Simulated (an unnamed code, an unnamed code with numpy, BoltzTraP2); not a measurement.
## Carriers in AgCl (Chlorargyrite)

How do electrons and holes move in AgCl (Chlorargyrite)? Find the band edges, their curvature and the transport coefficients against doping.

Program: the unnamed code. Level of theory: DFT LDA, scalar-relativistic, plane waves, PAW. Results are calculated unless marked as measured.

Most raw output is cut from this account.

The database entry behind the starting cell differs from later determinations by our own check (an axis about 1.4 % short against later determinations), so it need not match the best structure at ambient conditions.

## (1) Set-up

Symmetry: Fm-3m, No. 225, cubic system. The conventional cell has a = 5.470 Å, b = 5.470 Å, c = 5.470 Å, α = 90.00°, β = 90.00°, γ = 90.00°. Nearest to Ag lie 6 Cl at 2.73 Å. Nearest to Cl lie 6 Ag at 2.73 Å. Farther neighbours and most contacts between anions are not listed.

## (2) A first look on a coarse mesh

A coarse mesh with broad smearing shows cheaply whether there is a gap and how far the cell is from rest. The later settings follow from it.

Contents of input.yaml:

```yaml
crystal:
  lattice:
    - [0.0, 2.735, 2.735]
    - [2.735, 0.0, 2.735]
    - [2.735, 2.735, 0.0]
  atoms:
    - { symbol: Ag, position: [0.0, 0.0, 0.0] }
    - { symbol: Cl, position: [0.5, 0.5, 0.5] }
kpoints:
  mp_grid: { grid: [6, 6, 6] }
hamiltonian:
  xc: lda
scf:
  occupations: { method: gaussian, width: 0.05 }
output:
  forces: true
  stress: true
  eigenvalues: true
```

On the command line:

```
$ dft run input.yaml --threads 4 --pin off --max-ram 9216MiB --backend cpu --events-out ev --progress --plain --runs-dir out
```

Run time: 0.5 s. Hardware: 4 threads of Arm Neoverse V1, shared host; peak memory 0.28 GiB; 1.2 s of CPU time.

This step gave:

| Item | Value |
| --- | --- |
| free energy | -8502.8950 eV |
| pressure | -3.758 GPa |
| energy per atom | -4251.4475 eV |
| volume per atom | 20.46 Å³ |
| VBM k | 0, 0, -0.5 |
| CBM k | 0, 0, 0 |
| gap on the ground-state mesh | 0.6120 eV |
| direct gap on the ground-state mesh | 3.088 eV |

The cell starts stretched (-3.8 GPa), and the mesh shows a gap of 0.61 eV.

## (3) Run at the given cell

The cell keeps its given size, so that the results do not carry the functional's error in volume. Symmetry or small forces leave the ions in place.

input.yaml, the sections that differ from step 2:

```yaml
kpoints:
  mp_grid: { grid: [8, 8, 8] }
scf:
  occupations: { method: gaussian, width: 0.02 }
output:
  forces: true
  stress: true
  eigenvalues: true
  populations: true
  write_density: true
  write_potential: true
  elf: true
  volumetric_format: npy
# crystal, hamiltonian: as in step 2
```

Wall time 0.96 s (4 threads); peak memory 0.3 GiB.

Numbers from this step:

* free energy: -8502.8959 eV
* pressure: -3.772 GPa
* energy per atom: -4251.4479 eV
* gap on the ground-state mesh: 0.6125 eV
* direct gap on the ground-state mesh: 3.087 eV

Electrostatic potential energy in the ac plane of the conventional cell at fractional y = 0.000, with atoms of Ag and Cl within 0.2 Å of it. With pseudopotentials it is smooth inside the atoms' cores, unlike the true potential.

Ten even steps from '0' (-44 eV) to '9' (13 eV), each cell a mean:
```
236996100489742
458998534799864
789999988999987
999999999999999
899999878999998
368998544699974
027996322489840
016985312479830
138997433589951
689998756899986
999999989999999
999999999999999
678999867899986
347998312699853
136996100389742
```
Columns run along a (5.5 Å; values clipped at the 3rd and 97th percentile), rows up along c (5.5 Å), edges of the conventional cell, whose origin can differ from the input's. Atoms in or near the plane, at fractional coordinates: Ag at (0.00, 0.00), Ag at (0.50, 0.50), Cl at (0.50, 0.00), Cl at (0.00, 0.50).

ELF in the ac plane of the conventional cell at fractional y = 0.000, with atoms of Ag and Cl within 0.2 Å of it. It is the smooth field of the valence electrons, not physical close to the nuclei.

Ten even steps from '_' (0.05) to '@' (0.84), each cell a mean:
```
%%**--..==@@@@**%%@@##..::++##
++==::__--%%@@@@@@@@**....--++
::..____..++##%%##**::____..::
....______....::::..______....
####==..____..::::..____::**##
@@@@%%--__::==++++--....**@@@@
**@@@@==..--**%%##++::::##@@%%
==%%@@==..==##@@%%++::::%%@@**
%%@@@@--..--++##**==....##@@@@
@@@@##::__..--==--::__..++%%@@
++==::______......______..--==
....______::--====--..______..
==--..__::##@@@@@@%%==____::--
##++--..==@@@@%%@@@@##....==**
@@##==..++@@%%==**@@##..::++%%
```
Columns run along a (5.5 Å), rows up along c (5.5 Å), edges of the conventional cell, whose origin can differ from the input's. Atoms in or near the plane, at fractional coordinates: Ag at (0.00, 0.00), Ag at (0.50, 0.50), Cl at (0.50, 0.00), Cl at (0.00, 0.50).

Valence density in the ac plane of the conventional cell at fractional y = 0.000, with atoms of Ag and Cl within 0.2 Å of it. It is the smooth field of the valence electrons, not physical close to the nuclei.

Ten steps, logarithmic in the rise over the least value, from '0' (0 e/Å³) to '9' (19 e/Å³), each cell a mean:
```
984113434421369
752112444310146
321001222100013
110000111000001
221001232100012
442113576410134
443114898621244
243125899731243
443114788521244
331002454310123
210000121100011
110000111100011
531001333210124
873113444421258
985123424421379
```
Columns run along a (5.5 Å), rows up along c (5.5 Å), edges of the conventional cell, whose origin can differ from the input's. Atoms in or near the plane, at fractional coordinates: Ag at (0.00, 0.00), Ag at (0.50, 0.50), Cl at (0.50, 0.00), Cl at (0.00, 0.50).

## (4) Bands over the whole zone

A mesh of 20×20×20 points at fixed density shows where the extrema lie and feeds the interpolation.

input.yaml, the sections that differ from step 3:

```yaml
kpoints:
  mp_grid: { grid: [8, 8, 8] }
  band_path:
    path:
      - [[0.0, 0.0, 0.0], [0.5, 0.0, 0.5], [0.625, 0.25, 0.625]]
      - [[0.375, 0.375, 0.75], [0.0, 0.0, 0.0], [0.5, 0.5, 0.5], [0.5, 0.25, 0.75], [0.5, 0.0, 0.5]]
    npoints: 8
scf:
  occupations: { method: gaussian, width: 0.01 }
  n_extra_bands: 8
output:
  eigenvalues: true
  boltztrap: { nscf_kmesh: [20, 20, 20] }
checkpoint:
  read: start.run
  write: ck
  compress: false
  write_wavefunctions: false
  write_every: 100000
# crystal, hamiltonian: as in step 3
```

It took 2.7 s on 4 threads; peak memory 0.34 GiB; 9.2 s of CPU time.

Electronic bands along the path, in eV, zero at the Fermi level of the run; v1 is the highest filled band, c1 the lowest empty one:

```csv
point,v4,v3,v2,v1,c1,c2
Γ,-2.96,-2.78,-2.78,-2.78,0.31,10.24
halfway,-2.85,-2.22,-2.22,-1.81,3.00,6.80
X,-2.75,-2.44,-2.44,-2.33,1.71,7.42
halfway,-2.46,-2.41,-2.26,-2.23,2.09,7.28
U,-2.51,-2.32,-2.12,-1.47,3.02,6.71
jump to K,-2.51,-2.32,-2.12,-1.47,3.02,6.71
halfway,-2.67,-2.21,-2.16,-0.57,3.32,6.75
Γ,-2.96,-2.78,-2.78,-2.78,0.31,10.24
halfway,-2.79,-2.51,-1.19,-1.19,2.44,7.24
L,-2.58,-2.24,-0.31,-0.31,3.53,6.24
halfway,-2.58,-2.31,-1.40,-0.86,4.49,5.06
W,-2.48,-2.44,-2.44,-1.66,3.72,7.35
halfway,-2.46,-2.44,-2.42,-1.94,2.49,7.26
X,-2.75,-2.44,-2.44,-2.33,1.71,7.42
```

The path shows an indirect gap of 0.61 eV (valence top at L, conduction bottom at Γ). The least direct gap is 2.88 eV.

## (5) Effective masses

Central differences along 13 directions give the curvature at each extremum. Two step lengths are used, which the caption names.

input.yaml, the sections that differ from step 4:

```yaml
kpoints:
  mp_grid: { grid: [8, 8, 8] }
output:
  eigenvalues: true
  eigenstates:
    kpoints:
      - [0.0, 0.0, 0.0]
      - [0.0, 0.00348231, 0.00348231]
      - [0.00348231, 0.0, 0.00348231]
      - [0.00348231, 0.00348231, 0.0]
      - [0.002462365, 0.002462365, 0.00492473]
      - [-0.002462365, 0.002462365, 0.0]
      - [0.002462365, 0.00492473, 0.002462365]
      - [-0.002462365, 0.0, 0.002462365]
      [... 98 more points cut here ...]
# crystal, hamiltonian, scf, checkpoint: as in step 4
```

Run time: 1.5 s. Hardware: 4 threads; peak memory 0.29 GiB; 4.6 s of CPU time.

Numbers from this step:

```yaml
gap: 0.6125 eV
least_direct_gap_at_the_extrema: 3.089 eV
```

Principal masses from central differences at 0.008 and 0.03 1/Å; none where several bands meet, where no mass tensor could be fitted or where the gap at the point is too small for a parabola. Band extrema:

```csv
band,point,k1,k2,k3,valleys in the zone,degeneracy,E - E_VBM (eV),direct gap there (eV),m1 (m_e),m2 (m_e),m3 (m_e),DOS mass of one valley (m_e),conductivity mass (m_e),non-parabolicity (1/eV)
conduction,Γ,0,0,0,1,1,0.6125,3.089,0.246,0.246,0.246,0.246,0.246,-
valence,L,0,0,-0.5,4,2,0,3.84,-,-,-,-,-,-
```

Cartesian directions of the cell. Directional masses, by row:

```csv
band,point,branch from the edge,offset from the edge (eV),m along 100 (m_e),m along 010 (m_e),m along 001 (m_e),m along 110 (m_e),m along 101 (m_e),m along 011 (m_e),m along 111 (m_e)
conduction,Γ,1,0,0.246,0.246,0.246,0.246,0.246,0.246,0.246
valence,L,1,0,5.78,5.78,5.78,1.19,1.08,1.08,0.676
valence,L,2,0,0.332,0.332,0.332,0.541,0.363,0.363,0.492
```

The band alignment (eV, zero at the valence-band maximum):

```csv
,energy (eV)
conduction Γ,0.61
valence L,0.00
valence L,0.00
```

The refined gap is 0.613 eV, within a few meV of the value on the ground-state mesh.

## (6) Transport from the interpolated bands

The bands are interpolated by star functions and summed on a fine mesh. With rigid bands and one relaxation time τ, the Seebeck coefficient is free of τ and the conductivities scale with it.

This step: DFT LDA, scalar-relativistic, plane waves, PAW (unnamed code with numpy post-processing).

This step gave:

```yaml
hole_density_of_states_mass_at_300_k: 5.8 m_e, all valleys
electron_density_of_states_mass_at_300_k: 0.245 m_e, all valleys; rough where light
gap_used: 0.6125 eV
```

Rigid bands, constant relaxation time; rows that the mesh does not resolve are left out; x, y and z agree. Transport, by row, the first 40 of 46 rows:

```csv
T (K),"doping (cm^-3, + holes)",mu - E_VBM (eV),S x (uV/K),sigma/tau x (1/(Ω m s)),kappa_e/tau x (W/(m K s)),S² sigma/tau x (W/(m K² s)),"R_H, B along z (cm³/C)",Lorenz number (1e-8 V²/K²),conductivity mass (m_e),minority/majority carriers,mean S with tau ~ 1/DOS (uV/K)
300,-1.00e21,1.767,-9.3,7.26e19,5.29e14,6.34e9,-0.00613,2.43,0.388,7.20e-31,-2.6
300,-3.00e20,1.196,-18.1,2.69e19,1.96e14,8.82e9,-0.0207,2.43,0.315,9.60e-21,-9.7
300,-1.00e20,0.9085,-35.7,1.01e19,7.20e13,1.29e10,-0.0625,2.38,0.28,1.90e-15,-21.7
300,-3.00e19,0.7461,-77.2,3.19e18,2.13e13,1.90e10,-0.207,2.22,0.265,3.40e-12,-45.6
300,-1.00e19,0.6704,-138.2,1.08e18,6.74e12,2.07e10,-0.624,2.07,0.26,1.90e-10,-97.1
300,-3.00e18,0.6206,-225.5,3.31e17,1.93e12,1.68e10,-2.08,1.94,0.255,4.40e-9,-179.1
300,-1.00e18,0.5866,-314.9,1.11e17,6.31e11,1.10e10,-6.22,1.89,0.254,4.90e-8,-266.2
300,-1.00e17,0.5245,-510.8,1.12e16,6.25e10,2.91e9,-62.2,1.87,0.253,5.40e-6,-461
300,1.00e17,0.211,926.8,4.00e15,2.20e10,3.44e9,51.1,1.84,0.704,5.50e-6,869.5
300,1.00e18,0.1515,728.4,4.00e16,2.19e11,2.12e10,5.11,1.83,0.704,5.50e-8,676.3
300,3.00e18,0.123,633.8,1.20e17,6.58e11,4.82e10,1.7,1.83,0.704,6.10e-9,581.7
300,1.00e19,0.0917,530.2,4.00e17,2.19e12,1.12e11,0.511,1.83,0.705,5.40e-10,478.3
300,3.00e19,0.0629,436.1,1.20e18,6.58e12,2.28e11,0.17,1.83,0.706,5.90e-11,384.5
300,1.00e20,0.0302,334.2,3.98e18,2.20e13,4.44e11,0.0508,1.84,0.709,5.00e-12,283.9
300,3.00e20,-0.0025,244.5,1.18e19,6.59e13,7.05e11,0.0167,1.86,0.717,4.70e-13,197.9
300,1.00e21,-0.0477,154.6,3.83e19,2.18e14,9.15e11,0.00483,1.9,0.736,2.50e-14,122.3
600,-3.00e20,1.191,-36.4,2.67e19,3.82e14,3.54e10,-0.0207,2.38,0.316,3.50e-10,-17.6
600,-1.00e20,0.901,-70.1,9.96e18,1.34e14,4.90e10,-0.0624,2.24,0.283,2.90e-7,-41.3
600,-3.00e19,0.7298,-136.2,3.14e18,3.84e13,5.83e10,-0.208,2.03,0.269,2.60e-5,-93.1
600,-1.00e19,0.6372,-215.6,1.06e18,1.25e13,4.95e10,-0.623,1.96,0.265,4.80e-4,-165.7
600,-3.00e18,0.5621,-309.5,3.25e17,4.62e12,3.11e10,-2.05,2.37,0.262,0.0067,-259.9
600,-1.00e18,0.5043,-372,1.17e17,4.18e12,1.61e10,-5.61,5.98,-,0.059,-347
600,-1.00e17,0.4401,-226.9,4.21e16,8.66e12,2.16e9,-12.1,34.3,-,0.68,-449.5
600,1.00e17,0.4203,-49.4,3.51e16,1.02e13,85800000,-10.9,48.5,-,0.68,-479.2
600,1.00e18,0.3575,589.9,4.68e16,7.87e12,1.63e10,1.13,28,-,0.061,-531.8
600,3.00e18,0.3035,683.8,1.16e17,4.09e12,5.41e10,1.39,5.88,0.736,0.0075,-325.5
600,1.00e19,0.2415,608.5,3.76e17,4.41e12,1.39e11,0.472,1.96,0.75,6.90e-4,300
600,3.00e19,0.1844,516.5,1.12e18,1.07e13,3.00e11,0.159,1.59,0.752,7.60e-5,450
600,1.00e20,0.1211,413.4,3.74e18,3.49e13,6.39e11,0.0477,1.55,0.753,6.70e-6,382.3
600,3.00e20,0.0611,319.7,1.12e19,1.05e14,1.14e12,0.0158,1.56,0.756,7.00e-7,293.9
600,1.00e21,-0.0121,218.9,3.68e19,3.53e14,1.76e12,0.00468,1.6,0.765,5.10e-8,200
900,-3.00e20,1.183,-54.3,2.65e19,5.53e14,7.82e10,-0.0207,2.31,0.318,1.50e-6,-26.4
900,-1.00e20,0.8877,-100.9,9.81e18,1.89e14,1.00e11,-0.0624,2.14,0.287,2.10e-4,-62.5
900,-3.00e19,0.7023,-176.1,3.11e18,6.42e13,9.64e10,-0.205,2.29,0.274,0.0075,-130.7
900,-1.00e19,0.5949,-227.6,1.17e18,5.48e13,6.04e10,-0.537,5.22,-,0.083,-205.7
900,-3.00e18,0.5278,-182.6,6.14e17,8.35e13,2.05e10,-0.896,15.1,-,0.42,-265.3
900,-1.00e18,0.5044,-120.2,5.11e17,9.83e13,7.38e9,-0.951,21.4,-,0.74,-287.3
900,-1.00e17,0.4937,-80,4.77e17,1.05e14,3.06e9,-0.939,24.4,-,0.97,-297.4
900,1.00e17,0.4913,-70.1,4.71e17,1.06e14,2.32e9,-0.932,25.1,-,0.97,-299.6
900,1.00e18,0.4807,-21.8,4.47e17,1.12e14,2.13e8,-0.883,27.8,-,0.75,-309.4
```

Mean of the diagonal. The Seebeck coefficient by p-type doping:

```csv
p-type doping (cm^-3),300 K (μV/K),600 K (μV/K),900 K (μV/K)
1.0e17,927,-49.4,-70.1
1.0e18,728,590,-21.8
3.0e18,634,684,97.9
1.0e19,530,608,400
3.0e19,436,516,514
1.0e20,334,413,448
3.0e20,244,320,356
1.0e21,155,219,254
```

The density of states by energy, zero at the valence-band maximum; read off at these points:

```csv
energy (eV),density of states (states/eV/cell)
-1.50,2.14
-1.40,2.14
-1.30,2.21
-1.20,2.02
-1.16,2.09
-1.10,1.89
-1.00,1.94
-0.96,1.96
-0.90,1.88
-0.80,1.81
-0.76,1.82
-0.70,1.73
-0.60,1.64
-0.50,1.59
-0.40,1.67
-0.30,1.58
-0.20,1.56
-0.10,1.56
0.00,0.074
0.10,0
0.20,0
0.30,0
0.40,0
0.50,0
0.60,0
0.70,0.0110
0.80,0.017
0.90,0.024
1.00,0.028
1.10,0.028
1.20,0.0360
1.30,0.042
1.40,0.0420
1.50,0.047
1.60,0.05
1.70,0.0680
1.80,0.065
1.90,0.0750
2.00,0.084
2.10,0.165
```

The hot, lightly doped rows show conduction by both carriers. Its onset is set by the gap, which a semilocal level does not get right.

Settings: bands on 20×20×20 points, 1607 star functions (5 a point), sums on 120×120×120; no shift of the gap.

The thermal density-of-states mass of electrons, 0.24 mₑ, agrees with 0.25 mₑ from the curvature and the valley count.

## (7) The same bands in BoltzTraP2

BoltzTraP2 reads the same dense bands, as an independent check.

This step: DFT LDA, scalar-relativistic, plane waves, PAW; rigid bands, constant relaxation time (BoltzTraP2 26.3.1).

On the command line:

```
$ btp2 -vv -n 4 interpolate -m 3 -e -0.1 -E 0.1 boltztrap.boltztrap
$ btp2 -vv -n 4 integrate interpolation.bt2 300:801:250
```

The job ended after 5.9 s (4 threads; peak memory 0.37 GiB; 6.7 s of CPU time).

Resolved: 1.6 or more steps of the interpolation mesh to the thermal or Fermi wavevector, and some 400 points in the thermal shell; interpolated between the rows of .condtens and .halltens to the stated doping; x, y and z agree. Transport, by row:

```csv
T (K),"doping (cm^-3, + holes)",mu - E_VBM (eV),S x (uV/K),sigma/tau x (1/(Ω m s)),kappa_e/tau x (W/(m K s)),"R_H xyz, B along z (cm³/C)",resolved by the mesh
300,-1.00e21,1.765,2.8,6.70e19,5.45e14,-0.00669,no
300,-3.00e20,1.198,-39.2,2.34e19,2.13e14,-0.0237,no
300,-1.00e20,0.9104,-53.4,1.04e19,6.92e13,-0.0605,no
300,-3.00e19,0.7479,-83.5,2.95e18,2.41e13,-0.224,no
300,-1.00e19,0.672,-141,1.10e18,6.30e12,-0.618,no
300,-1.00e18,0.5878,-312.1,1.12e17,6.43e11,-6.19,no
300,1.00e18,0.152,725.9,3.99e16,2.22e11,5.19,yes
300,1.00e19,0.0923,527.8,3.99e17,2.23e12,0.519,yes
300,3.00e19,0.0635,433.8,1.20e18,6.69e12,0.173,yes
300,1.00e20,0.0307,332.1,3.96e18,2.23e13,0.0515,yes
300,3.00e20,-0.0021,243.1,1.17e19,6.67e13,0.0169,yes
300,1.00e21,-0.0477,154,3.82e19,2.19e14,0.00485,no
550,-1.00e21,1.764,-12.9,7.05e19,9.99e14,-0.00631,yes
550,-3.00e20,1.192,-37,2.60e19,3.64e14,-0.0213,no
550,-1.00e20,0.9028,-66.3,1.01e19,1.23e14,-0.0615,no
550,-3.00e19,0.735,-130.2,3.16e18,3.60e13,-0.208,no
550,-1.00e19,0.6454,-205.9,1.07e18,1.16e13,-0.624,no
550,-1.00e18,0.5191,-384.3,1.10e17,1.97e12,-6.06,no
550,1.00e18,0.3238,725.1,4.03e16,2.69e12,3.51,yes
550,1.00e19,0.2153,601.1,3.78e17,3.56e12,0.482,yes
550,3.00e19,0.1629,507.3,1.13e18,1.00e13,0.161,yes
550,1.00e20,0.1047,404.2,3.77e18,3.32e13,0.0482,yes
550,3.00e20,0.0494,310.9,1.12e19,9.96e13,0.016,yes
550,1.00e21,-0.0192,211.1,3.70e19,3.34e14,0.0047,yes
800,-1.00e21,1.759,-24.7,7.15e19,1.43e15,-0.0062,yes
800,-3.00e20,1.186,-49.5,2.64e19,5.03e14,-0.0209,yes
800,-1.00e20,0.8928,-91.1,9.96e18,1.70e14,-0.0619,no
800,-3.00e19,0.7136,-167,3.13e18,5.14e13,-0.206,no
800,-1.00e19,0.6085,-240.2,1.09e18,2.67e13,-0.597,no
800,-1.00e18,0.4933,-182,2.93e17,4.84e13,-1.79,no
800,1.00e18,0.4516,32.2,2.23e17,6.22e13,-1.52,no
800,1.00e19,0.3493,542.3,4.08e17,3.79e13,0.256,yes
800,3.00e19,0.2751,532.1,1.11e18,2.52e13,0.147,yes
800,1.00e20,0.1913,439.7,3.64e18,4.63e13,0.0467,yes
800,3.00e20,0.1127,346.5,1.09e19,1.29e14,0.0156,yes
800,1.00e21,0.0192,244.2,3.59e19,4.32e14,0.00463,yes
```

Where its mesh resolves the carriers it lies within 3 µV/K of the own sums, in the mean over directions.

## (8) Results

| Property | Result |
| --- | --- |
| gap | 0.613 eV, indirect |
| valence-band maximum | L |
| conduction-band minimum | Γ |
| electron masses (mₑ) | 0.246, 0.246, 0.246 |
| hole valleys | 4 |
| hole masses along [100], from the top branch down (mₑ) | 5.78, 0.332 |
| hole masses along [111], from the top branch down (mₑ) | 0.676, 0.492 |
| Seebeck coefficient at 300 K, n-type 1e19 cm⁻³ (x, y, z) | -138, -138, -138 µV/K |
| Seebeck coefficient at 300 K, p-type 1e19 cm⁻³ (x, y, z) | 530, 530, 530 µV/K |

AgCl (Chlorargyrite) has an indirect gap of 0.61 eV at this level, from L to Γ, with conductivity masses of 0.25 mₑ (from the curvature) for electrons and 0.70 mₑ (thermal average) for holes. The conduction valley is nearly isotropic. The valence top is 2-fold degenerate, so holes have several branches whose masses depend on direction. At 1e20 cm⁻³ and 300 K the power factor over τ is larger for holes, by a factor of 34; equal relaxation times are assumed, which favours heavy bands. At low doping and high temperature, carriers excited across this gap cut the Seebeck coefficient and raise the Lorenz number. BoltzTraP2 and the finer own interpolation differ by 2 µV/K in the median over 5 shared points, 2 at most. Between 1e17 and 1e18 cm⁻³ the Seebeck coefficient of holes falls by 198 µV/K, the (k/e) ln 10 = 198 µV/K a decade of a non-degenerate gas. Semilocal functionals usually give gaps that are too small, and light masses that are too light along with them. Spin–orbit coupling is left out, which can shift and split bands of the heavier elements. The cell is held at the given size, where this functional leaves a pressure of -3.8 GPa; gaps, masses and elastic constants belong to that cell.

[Launcher and loader lines and one remark on files are left out of these logs.]

[Logs are printed without paths, hosts, clocks, repeated set-up lines and the standing remarks that a program may print on its own settings, such as how far it seeks lower states.]

[Hosts, paths, dates, database ids (printed as entryN), source tags and the programs' standing remarks are cut or masked in the printed files.]
